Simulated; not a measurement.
## Bands by layer and vacuum level of the (110) face of rock-salt TaC (16-atom slab)

Aim: the bands that angle-resolved photoemission would see on the (110) face of rock-salt TaC (16-atom slab), and the vacuum level.

Method: DFT, PBE, plane-wave PAW, default files, scalar-relativistic, in the first sound run; inputs show where later runs differ.

The database entry behind the starting cell differs from later determinations by our own check (0.1 to 0.3 % short, probably kX units), so it need not match the best structure at ambient conditions.

## 1. Set-up

The structure is cubic, space group Fm-3m (No. 225). The conventional cell has a = 4.446 Å, b = 4.446 Å, c = 4.446 Å, α = 90.00°, β = 90.00°, γ = 90.00°. Ta has 6 C at 2.22 Å nearest. Nearest to C lie 6 Ta at 2.22 Å. Farther neighbours are not listed.

As a file:

```cif
data_structure
_symmetry_space_group_name_H-M 'P 1'
_symmetry_Int_Tables_number 1
_cell_length_a 3.1438
_cell_length_b 3.1438
_cell_length_c 3.1438
_cell_angle_alpha 60.000
_cell_angle_beta 60.000
_cell_angle_gamma 60.000
_cell_volume 21.97
loop_
_atom_site_label
_atom_site_type_symbol
_atom_site_fract_x
_atom_site_fract_y
_atom_site_fract_z
_atom_site_occupancy
Ta1 Ta 0.00000 0.00000 0.00000 1
C2 C 0.50000 0.50000 0.50000 1
```

## 2. The crystal that the slab is cut from

The crystal itself, as given and without relaxation, is the reference for what the surface changes.

File input.yaml:

```yaml
crystal:
  lattice:
    - [0.0, 2.223, 2.223]
    - [2.223, 0.0, 2.223]
    - [2.223, 2.223, 0.0]
  atoms:
    - { symbol: Ta, position: [0.0, 0.0, 0.0] }
    - { symbol: C, position: [0.5, 0.5, 0.5] }
kpoints:
  mp_grid: { grid: [16, 16, 16] }
scf:
  occupations: { method: fermi_dirac, width: 0.05 }
  n_extra_bands: 12
hamiltonian:
  xc: pbe
  pseudopotentials: { kind: paw }
output:
  forces: true
  stress: true
  dos:
    projected: true
    de: 0.05
    e_range: [-30, 12]
    nscf_kmesh: { grid: [22, 22, 22] }
```

The run is started by

```sh
$ dft run input.yaml --threads 4 --pin off --max-ram 14336MiB --backend cpu --events-out ev --progress --plain --runs-dir out
```

Numbers of over 12 decimals in the logs are rounded to 6 here.

The log of the run:

```text
scf.n_extra_bands = 12 over 9 filled bands (N_el = 17.0): the run solves 21 bands
Engine: dft, aarch64-unknown-linux-gnu
Pseudopotentials: kind: paw
Pseudopotential: Ta, paw, valence charge 13, recommended cutoff 420 eV (normal), Ta.paw
Pseudopotential: C, paw, valence charge 4, recommended cutoff 420 eV (normal), C.paw
Functional definition: PBE
  parameter kappa = 0.804
  parameter beta = 0.066725
  exchange = pbe_x(kappa = kappa, mu = beta*pi^2/3)
  correlation = pbe_c(beta = beta)
Crystal: 2 atoms, lattice volume = 21.971 Å³
Basis set: ecut = 420 eV, 411 PW (Γ), exchange–correlation on 48×48×48 points (8 copies of the dense FFT grid, shifted against one another)
Bands: 21, of which v1, the nominal top of the filled ones, is band 9 counted from 1 (8 counted from 0)
Symmetry: 48 space group operations
Space group: Fm-3m (ITA 225), of the structure as read, at distance tolerance 2.8e-5 Å
k-points: 145 of 4096
Non-local potential: Ta, projectors of the file, l = 0: 3, l = 1: 2, l = 2: 2, l = 3: 1
Non-local potential: C, projectors of the file, l = 0: 2, l = 1: 2, l = 2: 1
PAW form: soft (Blöchl's): semilocal exchange-correlation on the pseudo side does not see the compensation charge
PAW one-centre angular grid: Ta, 590 points (default); XC on 64 Gauss nodes
PAW one-centre angular grid: C, 110 points (default); XC on 64 Gauss nodes
Initial density: superposition of atomic densities (neutral atoms: chi_scale 0, normalization atom), corrected by the library's trained network
Initial wavefunctions: pseudopotential atomic-orbital guess
Functional: x = pbe(κ = 0.804, μ = 0.219515), c = pbe(β = 0.066725)
SCF iter   1: F=—  HF=-10184.382865 eV  |F-HF|=—  |Δ(HF+E_count)|=         —  Δρ=1.80e-3  dr2=4.16e-4  ethr=1.77e-3  ⟨swp⟩=6.1  Hψ=14618  notcnv=0  defer=223
preconditioner: auto → none  [metal: Δε(μ)=0.051 eV  Ē_g=19.620 eV  σ=0.050 eV  W_gap=0.25  n_scr=8 (ndim 8)  ℏωp=23.8 eV  f_vac=0.000  D(μ)=0.34/eV (n_scr^D=0)  sad-step TF]
SCF iter   2: F=—  HF=-10184.382532 eV  |F-HF|=—  |Δ(HF+E_count)|=   3.33e-4  Δρ=1.32e-3  dr2=3.30e-4  ethr=2.44e-6  ⟨swp⟩=2.2  Hψ=4961  notcnv=0  defer=317
SCF iter   3: F=—  HF=-10184.382567 eV  |F-HF|=—  |Δ(HF+E_count)|=   3.45e-5  Δρ=2.52e-4  dr2=9.31e-6  ethr=1.94e-6  ⟨swp⟩=2.1  Hψ=2903  notcnv=0  defer=317
SCF iter   4: F=—  HF=-10184.382564 eV  |F-HF|=—  |Δ(HF+E_count)|=   2.19e-6  Δρ=8.32e-5  dr2=8.60e-7  ethr=5.48e-8  ⟨swp⟩=1.5  Hψ=2584  notcnv=0  defer=317
iter 5 did not close the SCF: its close was put off for the readings that it lacked (scf_convergence_deferred on its scf_iter line)
SCF iter   5: F=-10184.382564 eV  HF=-10184.382564 eV  |F-HF|=2.18e-10  |Δ(HF+E_count)|=   6.99e-8  Δρ=3.78e-6  dr2=1.15e-9  ethr=5.06e-9  ⟨swp⟩=1.4  Hψ=2573  notcnv=0  defer=317
SCF iter   6: F=-10184.382564 eV  HF=-10184.382564 eV  |F-HF|=2.55e-11  |Δ(HF+E_count)|=  5.69e-10  Δρ=1.11e-6  dr2=7.75e-11  ethr=6.75e-12  ⟨swp⟩=6.1  Hψ=11720  notcnv=0
SCF 1 converged in 6 iterations: F = -10184.382564 eV  dr2 = 7.75e-11
  greatest PAW one-centre occupation: 0.999 electrons in one spin orbital (limit 2), on the Ta atom at site 0 (counted from 0), in its partial waves of l = 0
NSCF: frozen V_eff on 328 k-points
SCF converged after 6 iterations
Free energy (F): -10184.382564 eV
Harris-Foulkes:  -10184.382564 eV  (|F-HF|=2.55e-11)
Internal energy: -10184.379525 eV  (E = F + TS)
E sigma→0 (E₀):  -10184.381045 eV
Entropy (-TS):   -0.003039 eV (-1.520 meV/atom)
Fermi energy:    20.141447 eV
--- Per-component energies (eV) ---
  E_band       = -62.044353
  E_kinetic    = 457.725427
  E_local      = -548.757881  (includes V_loc(G=0)·N_el)
  E_nonlocal   = 41.120082
  E_hartree    = 187.038329
  E_xc         = -268.374752
  E_vxc        = -266.105191  (∫ρ·V_xc dr)
  E_paw        = -8496.032846  (= ΣΔE_a)
  E_vpaw       = -120.103612  (= ΣTr[D̂ρ^β])
  E_aug_tail   = 0.000142  (compensation charges beyond the density's cutoff)
  E_ewald      = -1557.098026
  E_smearing   = -0.003039  (= −TS)
  E_closure    = 0.000000  (closes the sum)
  Σ components = -10184.382564   (vs F -10184.382564, Δ=0.00e0)
--- Forces (eV/Å), atoms counted from 1 ---
  atom   1  Ta    -0.00000000     0.00000000     0.00000000
  atom   2  C      0.00000000    -0.00000000     0.00000000
  max |Σ_I F_I| component: 7.03e-30 eV/Å
--- Stress (GPa, compression-positive) ---
        6.698259      -0.000000       0.000000
       -0.000000       6.698259       0.000000
        0.000000      -0.000000       6.698259
  P = ⅓ Tr σ = 6.6983 GPa (66.983 kbar)
--- Band table (eV; the first three rows and the last of 145) ---
  k-point 0: bands = [... 5 lower, 18.8165, 18.8165, 18.8165, 19.6614, 19.6614, 19.6614, 20.8299, 20.8299, ... 8 higher]
  k-point 1: bands = [... 5 lower, 18.2080, 18.5543, 18.5543, 19.3095, 19.3095, 20.0329, 21.6640, 21.6640, ... 8 higher]
  k-point 2: bands = [... 5 lower, 17.1703, 17.6776, 17.6776, 19.4870, 19.4870, 20.4562, 23.0128, 23.0128, ... 8 higher]
  k-point 144: bands = [... 5 lower, 14.8384, 15.1397, 15.1397, 21.7817, 21.7817, 24.3187, 25.1945, 26.6145, ... 8 higher]
```

Wall time 3 s (4 threads of Arm Neoverse V1, shared host); peak memory 0.34 GiB; 9.5 s of CPU time.

This step gave:

| Quantity | Value |
| --- | --- |
| free energy | -10184.3826 eV |
| energy at zero smearing | -10184.3810 eV |
| smearing term TS | 0.003039 eV |
| Fermi energy | 20.14 eV |
| symmetry operations | 48 |
| pressure | 6.698 GPa |
| zero of energy | Fermi level |
| share of occupied states in no projected shell | 0.006 of the occupied states in the window |
| DOS at the Fermi level | 0.6199 states/eV/cell |

This run's widths, added to any smearing of the DOS itself: Gaussian 0.6 eV, Lorentzian 0.05 eV. Table of intensity by binding energy, zero at the Fermi level; values in % of the maximum within 13 eV:

```tsv
binding energy (eV)	21.2 eV	100 eV	1486.7 eV	5950 eV
-1	0.168	0.162	0.205	0.206
0	10.8	9.46	14.5	14.5
1	17.9	16.4	22.1	22.1
2	9.81	10.1	8.79	8.78
3	15.3	15.7	14.1	14.1
4	35.7	35.0	37.0	36.9
5	96.4	97.0	95.6	95.7
6	20.7	23.2	19.0	20.1
7	20.5	23.1	20.4	22.0
8	7.23	8.30	7.67	8.35
9	0.483	0.656	0.568	0.609
10	0.151	0.885	0.385	0.330
11	2.61	30.5	13.0	10.8
12	-	62.3	34.7	32.0
13	-	16.9	8.23	9.39
14	-	4.99	2.11	3.29
15	-	0.558	0.266	0.413
16	-	0.0859	0.0501	0.0529
```

Maxima picked by a test of local sharpness, so broad peaks and shoulders can be missing; peaks within 0.45 eV of a curve's cut are left out. Valence peaks, by row:

```tsv
photon energy (eV)	binding energy (eV)	height (% of the maximum within 13 eV)	main shell	its share (%)
21.2	6.45	22.84	Ta 5d	51.98
21.2	4.9	100	Ta 5d	58.96
21.2	0.55	19.22	Ta 5d	77.43
100	11.7	68.75	C 2s	84.52
100	6.45	25.75	C 2p	56.79
100	4.9	100	C 2p	55.24
100	0.6	17.17	Ta 5d	60.46
1487	11.8	36.87	Ta 5d	62.66
1487	6.55	21.66	Ta 5d	91.44
1487	4.9	100	Ta 5d	97.93
1487	0.5	25.15	Ta 5d	98.4
5950	11.8	33.19	Ta 5d	69.52
5950	6.55	23.22	Ta 5d	85.21
5950	4.9	100	Ta 5d	97.82
5950	0.5	25.2	Ta 5d	98.11
```

The spectra weight each projected shell by its atomic cross section (Dirac–Hartree–Slater) and angular factor, for unpolarised light with the analyser at 90° from the beam. Broadening, on top of any smearing of the DOS itself: a Gaussian of 0.6 eV and a Lorentzian of 0.05 eV plus 0 times the binding energy (full widths), Fermi edge at 300 K. The files freeze Ta 4f, so the spectra stop above those lines. Curves are cut 10 eV under the photon energy, above any shell that the free atom's threshold puts out of reach, or at the lower edge of the window: 11.2 eV at 21.2 eV, 16.4 eV at 100 eV, 16.4 eV at 1486.7 eV and 16.4 eV at 5950 eV. Dipole terms alone, which is rough above 3 keV; no background, satellites or final-state effects.

Share of each shell in the spectrum's area (%), by photon energy:

```tsv
shell	21.2 eV	100 eV	1486.7 eV	5950 eV
Ta 6s	0.0	0.6	2.4	6.7
Ta 5d	59.7	31.2	88.2	87.9
C 2s	0.7	32.8	8.5	4.3
C 2p	39.4	35.4	0.5	0.1
```

At this lattice the functional leaves a pressure of 6.7 GPa, which widens the bands against the functional's own equilibrium. At the Fermi level the DOS is 0.62 states/eV a cell, and on the broadened curves Ta 5d holds 70 % of the total there.

## 3. Relaxation

System of this step: TaC. The cell holds 16 atoms: 8 Ta and 8 C. Cell: a = 4.446 Å, b = 3.144 Å, c = 25.003 Å, α = 90.0°, β = 90.0°, γ = 90.0°. It derives from TaC. How the cell was made: stoichiometric; both faces alike. Regions: L1, 2 atoms (1 C and 1 Ta); L2, 2 atoms (1 Ta and 1 C); L3, 2 atoms (1 Ta and 1 C); mid, 4 atoms (2 C and 2 Ta); rest, 6 atoms (3 C and 3 Ta). Vacuum lies along c.

The cut or typed positions aren't at rest, and spectra shift with geometry, so the relaxation comes first. 4 atoms are held to stand for the bulk.

File input.yaml:

```yaml
crystal:
  lattice:
    - [4.446, 0.0, 0.0]
    - [0.0, 3.1437967492, 0.0]
    - [0.0, 0.0, 25.003288622]
  atoms:
    - { symbol: Ta, position: [1.0, 0.0, 0.720036828] }
    - { symbol: C, position: [0.5, 0.0, 0.720036828] }
    - { symbol: C, position: [1.0, 0.5, 0.657169163] }
    - { symbol: Ta, position: [0.5, 0.5, 0.657169163] }
    - { symbol: C, position: [0.5, 0.0, 0.594301498] }
    - { symbol: Ta, position: [1.0, 0.0, 0.594301498] }
    - { symbol: C, position: [1.0, 0.5, 0.531433833] }
    - { symbol: Ta, position: [0.5, 0.5, 0.531433833] }
    - { symbol: C, position: [0.5, 0.0, 0.468566167] }
    - { symbol: Ta, position: [1.0, 0.0, 0.468566167] }
    - { symbol: C, position: [1.0, 0.5, 0.405698502] }
    - { symbol: Ta, position: [0.5, 0.5, 0.405698502] }
    - { symbol: C, position: [0.5, 0.0, 0.342830837] }
    - { symbol: Ta, position: [1.0, 0.0, 0.342830837] }
    - { symbol: C, position: [1.0, 0.5, 0.279963172] }
    - { symbol: Ta, position: [0.5, 0.5, 0.279963172] }
kpoints:
  mp_grid: { grid: [8, 10, 1] }
scf:
  occupations: { method: fermi_dirac, width: 0.05 }
  n_extra_bands: 13
hamiltonian:
  xc: pbe
  pseudopotentials: { kind: paw }
output:
  forces: true
  write_potential: true
  volumetric_format: []
relax:
  f_tol: 0.03
  max_steps: 45
  constraints: [{ sites: [6, 7, 8, 9] }]
```

The log of the run:

```text
[...]
Crystal: 16 atoms, lattice volume = 349.479 Å³
Basis set: ecut = 420 eV, 6843 PW (Γ), exchange–correlation on 60×48×360 points (8 copies of the dense FFT grid, shifted against one another)
Bands: 81, of which v1, the nominal top of the filled ones, is band 68 counted from 1 (67 counted from 0)
Symmetry: 8 space group operations
[...]
k-points: 30 of 80
[...]
SCF iter   1: F=—  HF=-81468.701959 eV  |F-HF|=—  |Δ(HF+E_count)|=         —  Δρ=4.31e-3  dr2=7.69e-1  ethr=1.77e-3  ⟨swp⟩=8.3  Hψ=11634  notcnv=0  defer=13
[...]
SCF iter   6: F=-81468.676500 eV  HF=-81468.676498 eV  |F-HF|=2.38e-6  |Δ(HF+E_count)|=   3.05e-5  Δρ=2.20e-5  dr2=2.52e-6  ethr=1.65e-8  ⟨swp⟩=14.6  Hψ=24643  notcnv=0
SCF 1 converged in 6 iterations: F = -81468.676500 eV  dr2 = 2.52e-6
  Residual-converged pass: ⟨swp⟩=1.1  Hψ=2552  notcnv=0  max |occ|·‖R‖ = 7.1e-9 eV (tolerance 1.0e-8 eV)  dr2=2.52e-6  dr2_onsite=2.04e-8  max |Δocc| = 1.4e-10
[...]
relax step   1: F+E_penalty+E_count = -81468.67650012 eV  Δ(F+E_penalty+E_count) = +0.000e0 eV  max|allowed force component| = 2.584e0 eV/Å  Δτ_max = 0.0000 Å  (6 SCF iters, dr2 threshold 2.25e-5 eV, accepted)
[...]
iter 1 solved again at ethr=1.35e-3 eV; its pass at ethr=3.10e-3 eV (dr2=1.84e0 eV) is discarded
[...]
SCF iter   7: F=-81469.246504 eV  HF=-81469.246505 eV  |F-HF|=6.34e-7  |Δ(HF+E_count)|=   3.08e-5  Δρ=2.48e-5  dr2=4.37e-6  ethr=4.52e-8  ⟨swp⟩=14.9  Hψ=24883  notcnv=0
SCF 2 converged in 7 iterations: F = -81469.246504 eV  dr2 = 4.37e-6
[...]
relax step   2: F+E_penalty+E_count = -81469.24650388 eV  Δ(F+E_penalty+E_count) = -5.700e-1 eV  max|allowed force component| = 9.443e-1 eV/Å  Δτ_max = 0.1955 Å  (7 SCF iters, dr2 threshold 1.00e-4 eV, accepted)
SCF iter   1: F=—  HF=-81469.374039 eV  |F-HF|=—  |Δ(HF+E_count)|=         —  Δρ=5.44e-3  dr2=2.10e-1  ethr=2.17e-3  ⟨swp⟩=4.2  Hψ=4526  notcnv=0  defer=93
[...]
SCF iter   5: F=-81469.339932 eV  HF=-81469.339914 eV  |F-HF|=1.81e-5  |Δ(HF+E_count)|=   5.98e-5  Δρ=8.78e-5  dr2=3.21e-5  ethr=4.10e-8  ⟨swp⟩=13.4  Hψ=26893  notcnv=0
SCF 3 converged in 5 iterations: F = -81469.339932 eV  dr2 = 3.21e-5
[...]
relax step   3: F+E_penalty+E_count = -81469.33993207 eV  Δ(F+E_penalty+E_count) = -9.343e-2 eV  max|allowed force component| = 2.550e-1 eV/Å  Δτ_max = 0.0760 Å  (5 SCF iters, dr2 threshold 5.57e-5 eV, accepted)
[...]
relax step   4: F+E_penalty+E_count = -81469.35320139 eV  Δ(F+E_penalty+E_count) = -1.327e-2 eV  max|allowed force component| = 1.751e-1 eV/Å  Δτ_max = 0.0234 Å  (5 SCF iters, dr2 threshold 4.74e-6 eV, accepted)
[...]
relax step   5: F+E_penalty+E_count = -81469.35601563 eV  Δ(F+E_penalty+E_count) = -2.814e-3 eV  max|allowed force component| = 4.688e-2 eV/Å  Δτ_max = 0.0134 Å  (5 SCF iters, dr2 threshold 2.23e-6 eV, accepted)
SCF iter   1: F=—  HF=-81469.356189 eV  |F-HF|=—  |Δ(HF+E_count)|=         —  Δρ=2.11e-4  dr2=4.09e-4  ethr=2.80e-6  ⟨swp⟩=2.0  Hψ=3728  notcnv=0  defer=83
[...]
SCF iter   4: F=-81469.356241 eV  HF=-81469.356241 eV  |F-HF|=1.32e-8  |Δ(HF+E_count)|=   4.18e-8  Δρ=4.30e-6  dr2=9.17e-8  ethr=7.35e-11  ⟨swp⟩=11.0  Hψ=22986  notcnv=0
SCF 6 converged in 4 iterations: F = -81469.356241 eV  dr2 = 9.17e-8
relax step   6: F+E_penalty+E_count = -81469.35624056 eV  Δ(F+E_penalty+E_count) = -2.249e-4 eV  max|allowed force component| = 6.589e-3 eV/Å  Δτ_max = 0.0026 Å  (4 SCF iters, accepted)
NSCF: frozen V_eff on 30 k-points
the band table was solved once a step of the walk had ended and its energy, with any forces and stress, was formed, with the checks that follow a solve (13830 applications of the Hamiltonian). They found nothing against the state; the energy, forces and stress were not computed again (output.eigenvalues in the input reference)
WARN: The output density's exchange-correlation potential varies sharply where the density is thin. Do not read a vacuum level from v_tot or v_xc, or from such a field of the output density. On a cell that repeats whose density bears no net charge and no dipole along the vacuum's axis use v_es (v_loc + v_h of the components); under efield.dipole_correction with no amplitude use v_es + v_field, which holds any externa [...]
SCF converged after 4 iterations
Free energy (F): -81469.356241 eV
[...]
Internal energy: -81469.302370 eV  (E = F + TS)
E sigma→0 (E₀):  -81469.329305 eV
Entropy (-TS):   -0.053871 eV (-3.367 meV/atom)
Fermi energy:    8.019320 eV
[...]
--- Forces (eV/Å), atoms counted from 1 ---
  atom   1  Ta     0.00000000     0.00000000    -0.00381393
  atom   2  C      0.00000000     0.00000000     0.00200997
  atom   3  C      0.00000000     0.00000000     0.00168628
  atom   4  Ta     0.00000000     0.00000000    -0.00269639
  atom   5  C      0.00000000     0.00000000    -0.00658935
  atom   6  Ta     0.00000000     0.00000000     0.00591513
  atom   7  C      0.00000000     0.00000000     0.15247392
  atom   8  Ta    -0.00000000     0.00000000     0.12140755
  atom   9  C     -0.00000000     0.00000000    -0.15247392
  atom  10  Ta     0.00000000     0.00000000    -0.12140755
  atom  11  C      0.00000000     0.00000000     0.00658935
  atom  12  Ta     0.00000000     0.00000000    -0.00591513
  atom  13  C      0.00000000     0.00000000    -0.00168628
  atom  14  Ta    -0.00000000     0.00000000     0.00269639
  atom  15  C      0.00000000     0.00000000    -0.00200997
  atom  16  Ta     0.00000000     0.00000000     0.00381393
  max |Σ_I F_I| component: 3.12e-17 eV/Å
--- Band table (eV; the first three rows and the last of 30) ---
  k-point 0: bands = [... 64 lower, 6.9981, 7.0409, 7.3753, 7.6166, 7.6358, 7.7504, 7.8676, 8.1607, ... 9 higher]
  k-point 1: bands = [... 64 lower, 6.7675, 7.1755, 7.3694, 7.4826, 7.5912, 7.7446, 8.0785, 8.2803, ... 9 higher]
  k-point 2: bands = [... 64 lower, 7.0298, 7.0450, 7.1863, 7.3868, 7.4849, 7.6453, 7.9910, 8.7229, ... 9 higher]
  k-point 29: bands = [... 64 lower, 8.1835, 8.1835, 9.5004, 9.5004, 9.7353, 9.7353, 9.9199, 9.9199, ... 9 higher]
--- Relaxed structure (6 steps of the walk, 6 accepted, 0 SCFs on fresh bases) ---
  F+E_penalty+E_count = -81469.35624056 eV   max|allowed force component| = 6.589e-3 eV/Å
  atoms:
    - { symbol: Ta, position: [1.0, 0, 0.714453] }
    - { symbol: C, position: [0.5, 0, 0.722311] }
    - { symbol: C, position: [1.0, 0.5, 0.659153] }
    - { symbol: Ta, position: [0.5, 0.5, 0.662204] }
    - { symbol: C, position: [0.5, 0, 0.594657] }
    - { symbol: Ta, position: [1.0, 0, 0.594578] }
    - { symbol: C, position: [1.0, 0.5, 0.531434] }
    - { symbol: Ta, position: [0.5, 0.5, 0.531434] }
    - { symbol: C, position: [0.5, 0.0, 0.468566] }
    - { symbol: Ta, position: [1.0, 0.0, 0.468566] }
    - { symbol: C, position: [1.0, 0.5, 0.405343] }
    - { symbol: Ta, position: [0.5, 0.5, 0.405422] }
    - { symbol: C, position: [0.5, 0.0, 0.340847] }
    - { symbol: Ta, position: [1.0, 0, 0.337796] }
    - { symbol: C, position: [1.0, 0.5, 0.277689] }
    - { symbol: Ta, position: [0.5, 0.5, 0.285547] }
```

The job ended after 81 s (4 threads; peak memory 1.3 GiB; 5.3 min of CPU time).

The steps of the relaxation:

```tsv
step	energy less that of the first step (eV)	largest force component (eV/Å)
1	0.0000	2.5837
2	-0.5700	0.9443
3	-0.6634	0.2550
4	-0.6767	0.1751
5	-0.6795	0.0469
6	-0.6797	0.0066
```

Forces are held to the 8 operations that the run works with; a distortion that breaks them can't arise in this run.

The atoms that moved most (Å):

```tsv
atom	dx	dy	dz	length
Ta1	0.000	0.000	-0.140	0.140
Ta16	0.000	0.000	0.140	0.140
Ta4	0.000	0.000	0.126	0.126
Ta14	0.000	0.000	-0.126	0.126
C15	0.000	0.000	-0.057	0.057
C2	0.000	0.000	0.057	0.057
C13	0.000	0.000	-0.050	0.050
C3	0.000	0.000	0.050	0.050
```

The relaxed structure:

```cif
data_structure
_symmetry_space_group_name_H-M 'P 1'
_symmetry_Int_Tables_number 1
_cell_length_a 4.4460
_cell_length_b 3.1438
_cell_length_c 25.0033
_cell_angle_alpha 90.000
_cell_angle_beta 90.000
_cell_angle_gamma 90.000
_cell_volume 349.48
loop_
_atom_site_label
_atom_site_type_symbol
_atom_site_fract_x
_atom_site_fract_y
_atom_site_fract_z
_atom_site_occupancy
Ta1 Ta 0.00000 0.00000 0.71445 1
C2 C 0.50000 0.00000 0.72231 1
C3 C 0.00000 0.50000 0.65915 1
Ta4 Ta 0.50000 0.50000 0.66220 1
C5 C 0.50000 0.00000 0.59466 1
Ta6 Ta 0.00000 0.00000 0.59458 1
C7 C 0.00000 0.50000 0.53143 1
Ta8 Ta 0.50000 0.50000 0.53143 1
C9 C 0.50000 0.00000 0.46857 1
Ta10 Ta 0.00000 0.00000 0.46857 1
C11 C 0.00000 0.50000 0.40534 1
Ta12 Ta 0.50000 0.50000 0.40542 1
C13 C 0.50000 0.00000 0.34085 1
Ta14 Ta 0.00000 0.00000 0.33780 1
C15 C 0.00000 0.50000 0.27769 1
Ta16 Ta 0.50000 0.50000 0.28555 1
```

Numbers from this step:

```yaml
free_energy: -81469.3562 eV
energy_at_zero_smearing: -81469.3293 eV
smearing_term_ts: 0.05387 eV
fermi_energy: 8.019 eV
symmetry_operations: 8
work_function_upper_face: 4.075 eV
work_function_lower_face: 4.075 eV
```

The relaxation ends 42 meV an atom lower, with a largest force component of 0.0066 eV/Å on the free atoms.

(Continued in part 2 of 5.)

[Logs are printed without paths, hosts, clocks, repeated set-up lines and the standing remarks that a program may print on its own settings, such as how far it seeks lower states.]

[Hosts, paths, dates, database ids (printed as entryN), source tags and the programs' standing remarks are cut or masked in the printed files.]

[Maps of the electrostatic potential energy from the program leave out the sawtooth potential of an applied field or a dipole correction, so their vacuum need not be flat; work functions include it.]
